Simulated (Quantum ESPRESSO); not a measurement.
# Angle-resolved view of monolayer T-TaS2, part 6 of 13

Aim: the bands that angle-resolved photoemission would see on monolayer T-TaS2, and the vacuum level. The plain 1×1 cell leaves out the charge-density wave that the real sheet forms.

Quantum ESPRESSO 7.5; DFT, PBE, plane waves, ultrasoft GBRV pseudopotentials, scalar-relativistic (the session's first sound run).

So far, work function, upper face (eV): step 7 (planar potential and vacuum level) 5.01.

### 8. Bands by layer

The bands are solved at chosen points on the fixed potential, and their plane-wave coefficients give each state's share by layer.

The input, bands.in:

```
&control
  calculation = 'bands'
  prefix = 'pes'
  outdir = './tmp'
  pseudo_dir = './pp'
  verbosity = 'high'
/
&system
  ibrav = 0
  nat = 3
  ntyp = 2
  ecutwfc = 40.0
  ecutrho = 200.0
  occupations = 'smearing'
  nbnd = 21
  smearing = 'fd'
  degauss = 0.00147
  nspin = 2
  starting_magnetization(2) = -0.046
/
&electrons
  conv_thr = 1.8e-08
  mixing_beta = 0.3
  electron_maxstep = 120
  mixing_mode = 'local-TF'
  diago_full_acc = .true.
/
ATOMIC_SPECIES
S 32.0600 s_pbe_v1.4.uspp.F.UPF
Ta 180.9479 ta_pbe_v1.uspp.F.UPF
CELL_PARAMETERS angstrom
 3.350000240 0.000000000 0.000000000
 -1.675000120 2.901183960 0.000000000
 0.000000000 0.000000000 17.930001930
ATOMIC_POSITIONS crystal
S 0.333333330 0.666666670 0.585496010
Ta 0.000000000 0.000000000 0.500000000
S 0.666666670 0.333333330 0.414503990
K_POINTS crystal
48
 0.33333333 0.33333333 0.00000000 1
 0.31666667 0.31666667 0.00000000 1
 0.30000000 0.30000000 0.00000000 1
 0.28333333 0.28333333 0.00000000 1
 0.26666667 0.26666667 0.00000000 1
 0.25000000 0.25000000 0.00000000 1
 ! [... 40 more points ...]
 0.36666667 0.26666667 0.00000000 1
 0.35000000 0.30000000 0.00000000 1
```

Command:

```sh
> OMP_NUM_THREADS=1 mpirun -n 4 pw.x -nk 4 -in bands.in > bands.out
```

The log of the run:

```text
[banner, memory and clock lines left out]
Program PWSCF v.7.5 starts

          URL

     Atomic positions and unit cell read from directory:
     ./tmp/pes.save/

     Message from routine setup:
     using ibrav=0 with symmetry is DISCOURAGED, use correct ibrav instead

     G-vector sticks info

     bravais-lattice index     =            0
     lattice parameter (alat)  =       6.3306  a.u.
     unit-cell volume          =    1175.9722 (a.u.)^3
     number of atoms/cell      =            3
     number of atomic types    =            2
     number of electrons       =        25.00
     number of Kohn-Sham states=           21
     kinetic-energy cutoff     =      40.0000  Ry
     charge density cutoff     =     200.0000  Ry
     Exchange-correlation= SLA  PW   PBE  PBE
                           (   1   4   3   4   0   0   0)

     celldm(1)=   6.330583  celldm(2)=   0.000000  celldm(3)=   0.000000
     celldm(4)=   0.000000  celldm(5)=   0.000000  celldm(6)=   0.000000

     crystal axes: (cart. coord. in units of alat)
               a(1) = (   1.000000   0.000000   0.000000 )
               a(2) = (  -0.500000   0.866025   0.000000 )
               a(3) = (   0.000000   0.000000   5.352239 )

     reciprocal axes: (cart. coord. in units 2 pi/alat)
               b(1) = (  1.000000  0.577351 -0.000000 )
               b(2) = (  0.000000  1.154701  0.000000 )
               b(3) = (  0.000000 -0.000000  0.186838 )

     PseudoPot. # 1 for S  read from file:
     ./pp/s_pbe_v1.4.uspp.F.UPF
     Pseudo is Ultrasoft + core correction, Zval =  6.0
     Generated by new atomic code, or converted to UPF format
     Using radial grid of  907 points,  6 beta functions with:
                l(1) =   0
                l(2) =   0
                l(3) =   1
                l(4) =   1
                l(5) =   2
                l(6) =   2
     Q(r) pseudized with  8 coefficients,  rinner =    1.300   1.300   1.300
                                                       1.300   1.300

     PseudoPot. # 2 for Ta read from file:
     ./pp/ta_pbe_v1.uspp.F.UPF
     Pseudo is Ultrasoft + core correction, Zval = 13.0
     Generated by new atomic code, or converted to UPF format
     Using radial grid of  921 points,  7 beta functions with:
                l(1) =   0
                l(2) =   0
                l(3) =   1
                l(4) =   1
                l(5) =   2
                l(6) =   2
                l(7) =   3
     Q(r) pseudized with  6 coefficients,  rinner =    1.300   1.300   1.300
                                                       1.300   1.300   1.300
                                                       1.300

     atomic species   valence    mass     pseudopotential
     S                 6.00    32.06000     S ( 1.00)
     Ta               13.00   180.94790     Ta( 1.00)

     Starting magnetic structure
     atomic species   magnetization
     S               0.000
     Ta             -0.046

     12 Sym. Ops., with inversion, found

                                    s                        frac. trans.

      isym =  1     identity

 cryst.   s( 1) = (     1          0          0      )
                  (     0          1          0      )
                  (     0          0          1      )

 cart.    s( 1) = (  1.0000000  0.0000000  0.0000000 )
                  (  0.0000000  1.0000000  0.0000000 )
                  (  0.0000000  0.0000000  1.0000000 )

      isym =  2     180 deg rotation - cart. axis [1,0,0]

 cryst.   s( 2) = (     1          0          0      )
                  (    -1         -1          0      )
                  (     0          0         -1      )

 cart.    s( 2) = (  1.0000000  0.0000000  0.0000000 )
                  (  0.0000000 -1.0000000  0.0000000 )
                  (  0.0000000  0.0000000 -1.0000000 )

      isym =  3     120 deg rotation - cryst. axis [0,0,1]

 cryst.   s( 3) = (     0          1          0      )
                  (    -1         -1          0      )
                  (     0          0          1      )

 cart.    s( 3) = ( -0.5000000 -0.8660258  0.0000000 )
                  (  0.8660250 -0.5000000  0.0000000 )
                  (  0.0000000  0.0000000  1.0000000 )

      isym =  4     120 deg rotation - cryst. axis [0,0,-1]

 cryst.   s( 4) = (    -1         -1          0      )
                  (     1          0          0      )
                  (     0          0          1      )

 cart.    s( 4) = ( -0.5000000  0.8660258  0.0000000 )
                  ( -0.8660250 -0.5000000  0.0000000 )
                  (  0.0000000  0.0000000  1.0000000 )

      isym =  5     180 deg rotation - cryst. axis [0,1,0]

 cryst.   s( 5) = (    -1         -1          0      )
[...]
cart.    s( 5) = ( -0.5000000 -0.8660258  0.0000000 )
[...]
isym =  6     180 deg rotation - cryst. axis [1,1,0]

 cryst.   s( 6) = (     0          1          0      )
[...]
cart.    s( 6) = ( -0.5000000  0.8660258  0.0000000 )
[...]
isym =  7     inversion

 cryst.   s( 7) = (    -1          0          0      )
[...]
cart.    s( 7) = ( -1.0000000  0.0000000  0.0000000 )
[...]
isym =  8     inv. 180 deg rotation - cart. axis [1,0,0]

 cryst.   s( 8) = (    -1          0          0      )
[...]
cart.    s( 8) = ( -1.0000000  0.0000000  0.0000000 )
[...]
isym =  9     inv. 120 deg rotation - cryst. axis [0,0,1]

 cryst.   s( 9) = (     0         -1          0      )
[...]
cart.    s( 9) = (  0.5000000  0.8660258  0.0000000 )
[...]
isym = 10     inv. 120 deg rotation - cryst. axis [0,0,-1]

 cryst.   s(10) = (     1          1          0      )
[...]
cart.    s(10) = (  0.5000000 -0.8660258  0.0000000 )
[...]
isym = 11     inv. 180 deg rotation - cryst. axis [0,1,0]

 cryst.   s(11) = (     1          1          0      )
                  (     0         -1          0      )
                  (     0          0          1      )

 cart.    s(11) = (  0.5000000  0.8660258  0.0000000 )
                  (  0.8660250 -0.5000000  0.0000000 )
                  (  0.0000000  0.0000000  1.0000000 )

      isym = 12     inv. 180 deg rotation - cryst. axis [1,1,0]

 cryst.   s(12) = (     0         -1          0      )
                  (    -1          0          0      )
                  (     0          0          1      )

 cart.    s(12) = (  0.5000000 -0.8660258  0.0000000 )
                  ( -0.8660250 -0.5000000  0.0000000 )
                  (  0.0000000  0.0000000  1.0000000 )

[...]
k(   44) = (   0.4166667   0.1666667   0.0000000), wk =   0.0208333
        k(   45) = (   0.4000000   0.2000000   0.0000000), wk =   0.0208333
        k(   46) = (   0.3833333   0.2333333   0.0000000), wk =   0.0208333
        k(   47) = (   0.3666667   0.2666667   0.0000000), wk =   0.0208333
        k(   48) = (   0.3500000   0.3000000   0.0000000), wk =   0.0208333

     Dense  grid:    56259 G-vectors     FFT dimensions: (  30,  30, 160)

     Smooth grid:    40187 G-vectors     FFT dimensions: (  25,  25, 144)

     Dynamical RAM for                 wfc:       1.61 MB

     Dynamical RAM for     wfc (w. buffer):       1.61 MB

     Dynamical RAM for           str. fact:       1.72 MB

     Dynamical RAM for           local pot:       0.00 MB

     Dynamical RAM for          nlocal pot:       4.68 MB

     Dynamical RAM for                qrad:       4.24 MB

     Dynamical RAM for          rho,v,vnew:      11.74 MB

     Dynamical RAM for           G-vectors:       3.53 MB

     Dynamical RAM for          h,s,v(r/c):       0.08 MB

     Dynamical RAM for          <psi|beta>:       0.02 MB

     Dynamical RAM for                 psi:       3.22 MB

     Dynamical RAM for                hpsi:       3.22 MB

     Dynamical RAM for                spsi:       3.22 MB

     Dynamical RAM for      wfcinit/wfcrot:       3.23 MB

     Dynamical RAM for           addusdens:      77.47 MB

     Generating pointlists ...
     new r_m :   0.3039 (alat units)  1.9238 (a.u.) for type    1
     new r_m :   0.3039 (alat units)  1.9238 (a.u.) for type    2

     The potential is recalculated from file :
     ./tmp/pes.save/charge-density

     negative rho (up, down):  4.733E-02 4.733E-02
     Starting wfcs are   21 randomized atomic wfcs

     Band Structure Calculation
     Davidson diagonalization with overlap

     Computing kpt #:     1  of    24 on this pool

     Computing kpt #:     2  of    24 on this pool

     Computing kpt #:     3  of    24 on this pool

     Computing kpt #:     4  of    24 on this pool

     Computing kpt #:     5  of    24 on this pool

     Computing kpt #:     6  of    24 on this pool

     Computing kpt #:     7  of    24 on this pool

     Computing kpt #:     8  of    24 on this pool

     Computing kpt #:     9  of    24 on this pool

     Computing kpt #:    10  of    24 on this pool

     Computing kpt #:    11  of    24 on this pool

     Computing kpt #:    12  of    24 on this pool

     Computing kpt #:    13  of    24 on this pool

     Computing kpt #:    14  of    24 on this pool

     Computing kpt #:    15  of    24 on this pool

     Computing kpt #:    16  of    24 on this pool

     Computing kpt #:    17  of    24 on this pool

     Computing kpt #:    18  of    24 on this pool

     Computing kpt #:    19  of    24 on this pool

     Computing kpt #:    20  of    24 on this pool

     Computing kpt #:    21  of    24 on this pool

     Computing kpt #:    22  of    24 on this pool

     Computing kpt #:    23  of    24 on this pool

     Computing kpt #:    24  of    24 on this pool

     ethr =  7.20E-11,  avg # of iterations = 55.5

     End of band structure calculation

 ------ SPIN UP ------------

          k = 0.3333 0.5774 0.0000 (  4986 PWs)   bands (ev):

   -68.7693 -35.3850 -35.3850 -35.1486 -12.6980 -12.6980  -5.3565  -5.1798
    -5.1798  -3.5277  -3.5277  -3.3608   1.5385   1.7499   1.7499   4.5201
     4.5201   6.4733   8.4913   8.4923   8.4923

          k = 0.3167 0.5485 0.0000 (  4982 PWs)   bands (ev):

   -68.7693 -35.3984 -35.3699 -35.1489 -12.7361 -12.6714  -5.4921  -5.1801
    -5.0082  -3.6160  -3.5049  -3.2963   1.4252   1.6167   2.0126   4.2698
     4.7750   6.4823   8.1980   8.3064   8.8842

          k = 0.3000 0.5196 0.0000 (  4994 PWs)   bands (ev):

   -68.7695 -35.4090 -35.3545 -35.1497 -12.7749 -12.6701  -5.6324  -5.1706
    -4.7708  -3.7204  -3.5172  -3.1807   1.2856   1.4919   2.3170   4.0285
     5.0321   6.5054   7.9101   8.0427   9.1688

          k = 0.2833 0.4907 0.0000 (  5000 PWs)   bands (ev):

   -68.7698 -35.4160 -35.3391 -35.1510 -12.8136 -12.6981  -5.7142  -5.1572
    -4.5311  -3.7978  -3.5684  -3.0462   1.1618   1.3764   2.5941   3.8207
     5.2641   6.5400   7.6495   7.7588   8.7365

          k = 0.2667 0.4619 0.0000 (  5004 PWs)   bands (ev):

   -68.7703 -35.4191 -35.3236 -35.1530 -12.8514 -12.7572  -5.7309  -5.1460
    -4.3006  -3.8334  -3.6559  -2.8985   1.0494   1.2707   2.8057   3.6691
     5.4324   6.5866   7.4408   7.5050   8.3263

          k = 0.2500 0.4330 0.0000 (  5004 PWs)   bands (ev):

   -68.7709 -35.4178 -35.3084 -35.1556 -12.8879 -12.8467  -5.6824  -5.1406
    -4.1009  -3.8192  -3.7603  -2.7405   0.9395   1.1746   2.9219   3.5812
     5.4909   6.6451   7.3056   7.3086   7.9726

          k = 0.2333 0.4041 0.0000 (  5008 PWs)   bands (ev):

   -68.7716 -35.4124 -35.2936 -35.1589 -12.9637 -12.9227  -5.5722  -5.1401
    -4.0473  -3.7653  -3.7537  -2.5758   0.8261   1.0886   2.9534   3.5251
     5.4155   6.7018   7.1468   7.2249   7.7249

          k = 0.2167 0.3753 0.0000 (  5016 PWs)   bands (ev):

   -68.7725 -35.4028 -35.2796 -35.1626 -13.1034 -12.9554  -5.4078  -5.1389
    -4.1845  -3.6406  -3.6223  -2.4089   0.7099   1.0138   2.9313   3.4650
     5.2286   6.6844   7.0132   7.1182   7.5869

          k = 0.2000 0.3464 0.0000 (  5016 PWs)   bands (ev):

[...]
4.9745   6.4835   6.9260   7.0288   7.4083

          k = 0.1833 0.3175 0.0000 (  5025 PWs)   bands (ev):

[...]
4.6890   6.2095   6.6686   7.1275   7.1642

          k = 0.1667 0.2887 0.0000 (  5037 PWs)   bands (ev):

[...]
4.3978   5.9333   6.3874   6.9052   7.2540

          k = 0.1500 0.2598 0.0000 (  5037 PWs)   bands (ev):

[...]
4.1216   5.6720   6.1084   6.6536   7.3807

          k = 0.1333 0.2309 0.0000 (  5039 PWs)   bands (ev):

[...]
3.8809   5.4310   5.8448   6.4146   7.4747

          k = 0.1167 0.2021 0.0000 (  5065 PWs)   bands (ev):

[...]
3.7525   5.2121   5.6029   6.1890   7.4925

          k = 0.1000 0.1732 0.0000 (  5055 PWs)   bands (ev):

[...]
3.8485   5.0156   5.3861   5.9756   7.1684

          k = 0.0833 0.1443 0.0000 (  5059 PWs)   bands (ev):

[...]
3.9353   4.8409   5.1961   5.7741   6.8233

[...]
------ SPIN DOWN ----------

[...]
k = 0.4667 0.3464 0.0000 (  5018 PWs)   bands (ev):

[...]
4.8768   5.2829   6.3903   7.4889   8.4228

          k = 0.4500 0.3753 0.0000 (  5018 PWs)   bands (ev):

[...]
4.9655   5.5697   6.4706   7.8116   8.5095

          k = 0.4333 0.4041 0.0000 (  5002 PWs)   bands (ev):

[...]
5.0520   5.9166   6.5610   8.1896   8.3702

          k = 0.4167 0.4330 0.0000 (  4996 PWs)   bands (ev):

[...]
5.1116   6.3072   6.6250   8.2796   8.5667

          k = 0.4000 0.4619 0.0000 (  4984 PWs)   bands (ev):

   -68.7690 -35.4362 -35.3143 -35.1498 -12.9440 -12.5675  -6.1227  -5.0324
    -4.1708  -3.7444  -3.6471  -2.9048   0.4663   2.2670   2.4678   3.9332
     5.1232   6.6286   6.7277   8.2928   8.8246

          k = 0.3833 0.4907 0.0000 (  4976 PWs)   bands (ev):

   -68.7688 -35.4246 -35.3324 -35.1488 -12.8733 -12.5954  -5.9360  -5.0903
    -4.4117  -3.6932  -3.6859  -3.0179   0.7487   2.1563   2.2517   3.9774
     5.0703   6.5806   7.1667   8.3922   8.9631

          k = 0.3667 0.5196 0.0000 (  4980 PWs)   bands (ev):

   -68.7686 -35.4119 -35.3506 -35.1480 -12.8050 -12.6269  -5.7314  -5.1355
    -4.7134  -3.6377  -3.6285  -3.1489   1.0398   2.0276   2.0352   4.1017
     4.9448   6.5229   7.6142   8.5070   8.9501

          k = 0.3500 0.5485 0.0000 (  4972 PWs)   bands (ev):

   -68.7685 -35.3982 -35.3679 -35.1475 -12.7445 -12.6613  -5.5163  -5.1653
    -4.9979  -3.5763  -3.5572  -3.2824   1.3355   1.8343   1.8898   4.2894
     4.7543   6.4856   8.0605   8.5586   8.7628

     XML data file, pseudopotentials, collected wavefunctions

                                        0.00s GPU  (    1329 calls)
```

Elapsed: 61 s, on 4 MPI ranks of Intel Xeon Platinum 8259CL at 2.50GHz (Skylake/Cascade Lake), shared host; 4 min of CPU time.

A(k,E), total, spin up over k along the path and E. Zero: Fermi level.

Values in eV⁻¹, 12 rows by 16 columns, each cell a mean:
```
1.21 0.53 0.20 0.96 1.31 2.01 2.93 2.56 1.23 1.30 1.62 0.83 0.74 0.99 0.92 1.23
0.11 1.13 1.64 1.02 0.66 0.47 0.14 0.27 0.86 0.63 0.15 0.87 1.39 1.12 0.41 0.09
1.46 0.33 0.15 0.74 0.65 0.09 0.07 0.07 0.16 1.26 1.78 1.05 0.50 0.79 1.54 1.82
1.32 1.80 1.57 1.03 1.30 1.55 0.55 1.24 1.78 0.65 0.09 0.05 0.04 0.05 0.36 0.99
0.05 0.08 0.31 0.85 0.95 1.28 2.41 1.65 0.95 0.66 0.12 0.06 0.06 0.52 0.63 0.05
0.03 0.04 0.05 0.08 0.13 1.02 1.76 1.58 0.54 0.43 0.92 0.94 0.94 0.45 0.04 0.03
0.06 0.10 0.68 0.95 1.73 1.75 0.50 1.06 1.81 1.79 1.50 1.04 1.00 0.47 0.09 0.06
1.60 1.14 0.97 1.75 1.17 0.31 0.71 0.41 0.84 0.75 0.68 1.03 1.01 1.51 1.36 1.51
1.32 2.40 2.14 0.97 1.04 1.64 1.72 1.69 1.18 1.28 1.55 1.80 1.85 1.81 2.30 1.41
2.34 1.22 1.70 1.95 1.30 0.16 0.07 0.09 0.65 1.69 1.37 0.97 0.94 0.94 1.03 2.25
0.42 0.84 0.27 0.09 0.42 0.88 0.88 0.89 0.80 0.20 0.60 0.83 0.32 0.62 0.91 0.50
0.03 0.03 0.03 0.02 0.02 0.04 0.05 0.04 0.03 0.02 0.03 0.15 0.67 0.36 0.06 0.03
```
Columns: k along the path (Å⁻¹) from 0 to 2.96; rows upwards: E (eV) from -7.7 to 4.47.

A(k,E), total, spin dn over k along the path and E. Zero: Fermi level.

Values in eV⁻¹, 12 rows by 16 columns, each cell a mean:
```
1.21 0.54 0.21 0.96 1.31 2.01 2.93 2.56 1.23 1.30 1.62 0.82 0.74 0.99 0.92 1.22
0.11 1.13 1.64 1.02 0.66 0.47 0.14 0.27 0.86 0.63 0.15 0.87 1.40 1.13 0.41 0.09
1.47 0.33 0.15 0.74 0.65 0.09 0.07 0.07 0.16 1.27 1.78 1.05 0.50 0.79 1.54 1.82
1.32 1.80 1.57 1.04 1.30 1.55 0.56 1.25 1.78 0.64 0.09 0.05 0.04 0.05 0.37 0.99
0.05 0.08 0.31 0.85 0.94 1.27 2.41 1.65 0.95 0.66 0.12 0.06 0.06 0.52 0.63 0.05
0.03 0.04 0.05 0.08 0.13 1.02 1.76 1.58 0.54 0.43 0.91 0.94 0.94 0.45 0.04 0.03
0.06 0.10 0.68 0.95 1.73 1.74 0.50 1.06 1.81 1.79 1.51 1.04 1.00 0.47 0.09 0.06
1.61 1.14 0.98 1.74 1.17 0.31 0.71 0.41 0.84 0.75 0.68 1.03 1.01 1.51 1.36 1.52
1.31 2.40 2.14 0.97 1.04 1.64 1.72 1.69 1.18 1.28 1.54 1.80 1.85 1.81 2.30 1.41
2.34 1.22 1.70 1.95 1.30 0.16 0.07 0.09 0.65 1.69 1.37 0.97 0.94 0.94 1.03 2.26
0.42 0.84 0.27 0.09 0.42 0.88 0.88 0.89 0.79 0.19 0.60 0.83 0.32 0.62 0.91 0.50
0.03 0.03 0.03 0.02 0.02 0.04 0.05 0.04 0.03 0.02 0.03 0.15 0.66 0.36 0.06 0.03
```
Columns: k along the path (Å⁻¹) from 0 to 2.96; rows upwards: E (eV) from -7.7 to 4.47.

A(k,E), top over k along the path and E. Zero: Fermi level.

Ten even steps from '_' (0.01 eV⁻¹) to '@' (2.68 eV⁻¹), each cell a mean:
```
--__________::____..--**##**==::..::::==--::::::::::____..--
__..::..____..======++==--====--::::::..____________::::..__
______..::::::..__..__________::::..________________________
__________________________________________..________________
______________..____________________..::..____________..::__
--::..__________....____________::--::____________________--
__..::--::::::::::::::______::--..______________________..__
________........::::--==--==::________________________..____
________________________..____......______________....______
______________________==##++________........____....________
____________________==--__::==::__________......____________
____________::----==::______::--++++--::--------..__________
______..----....--==----::----==....--==::......--..________
__::----..__::----______..______::______::--------**==--::__
@@##--::==++--..................--==::::::..........--==##@@
..::==##==__..::..__::::::::::..__..::..::==========++++::..
__::::__..--::....::__________..::..----....::====::..::::__
##==--::--++++==__________________::--::--::::....::----==##
::------::______::::..________::::....::..____________..--::
____________________..::::::::__________..::______..::::____
____________________________________________::::::..________
____________________________________________________________
```
Columns: k along the path (Å⁻¹) from 0 to 2.96; rows upwards: E (eV) from -7.7 to 4.47.

(Continued in part 7 of 13.)

[Logs are printed without paths, hosts, clocks, repeated set-up lines and the standing remarks that a program may print on its own settings, such as how far it seeks lower states.]

[Hosts, paths, dates, database ids (printed as entryN), source tags and the programs' standing remarks are cut or masked in the printed files.]

[Maps of the electrostatic potential energy from the unnamed code leave out the sawtooth potential of an applied field or a dipole correction, so their vacuum need not be flat; work functions include it.]
